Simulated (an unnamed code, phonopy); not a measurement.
# Calculated records

## BAs (F-43m): a volume series of phonon spectra

Symmetry: F-43m, No. 216, cubic system. The conventional cell has a = 4.732 Å, b = 4.732 Å, c = 4.732 Å, α = 90.00°, β = 90.00°, γ = 90.00°. Nearest to B lie 4 As at 2.05 Å. Nearest to As lie 4 B at 2.05 Å. Farther neighbours are not listed.

```yaml
method: DFT LDA, scalar-relativistic, plane waves, PAW
program: the unnamed code and phonopy 4.10.0
settings_of_one_run: cutoff 420 eV, 12×12×12 k-mesh, fixed occupations, 4×4×4 q-mesh
cost: 14 runs, 11 min in all on 4 threads of Arm Neoverse V2, shared host (the runs of this entry)
notes: The program’s warnings: phonon interpolation lacks quadrupole term.
volume_expansion_coefficient_at_300_k: 11.95 1e-6/K
isothermal_bulk_modulus_at_300_k: 142.7 GPa
c_p_at_300_k: 17.12 J/mol-atom/K
grueneisen_parameter_at_300_k: 0.804
mean_mode_grueneisen_parameter_at_300_k: 0.792
```

Near room temperature BAs expands by 11.9 × 10⁻⁶/K in volume by LDA, with C_P = 17.1 J/(mol K) per mole of atoms and B_T = 143 GPa. C_P at room temperature is 69 % of the classical 3R an atom, so the stiffest modes are still partly frozen out.

[Logs are printed without paths, hosts, clocks, repeated set-up lines and the standing remarks that a program may print on its own settings, such as how far it seeks lower states.]

[Hosts, paths, dates, database ids (printed as entryN), source tags and the programs' standing remarks are cut or masked in the printed files.]

[A step with changed settings may run another functional than the one named; its input shows which.]
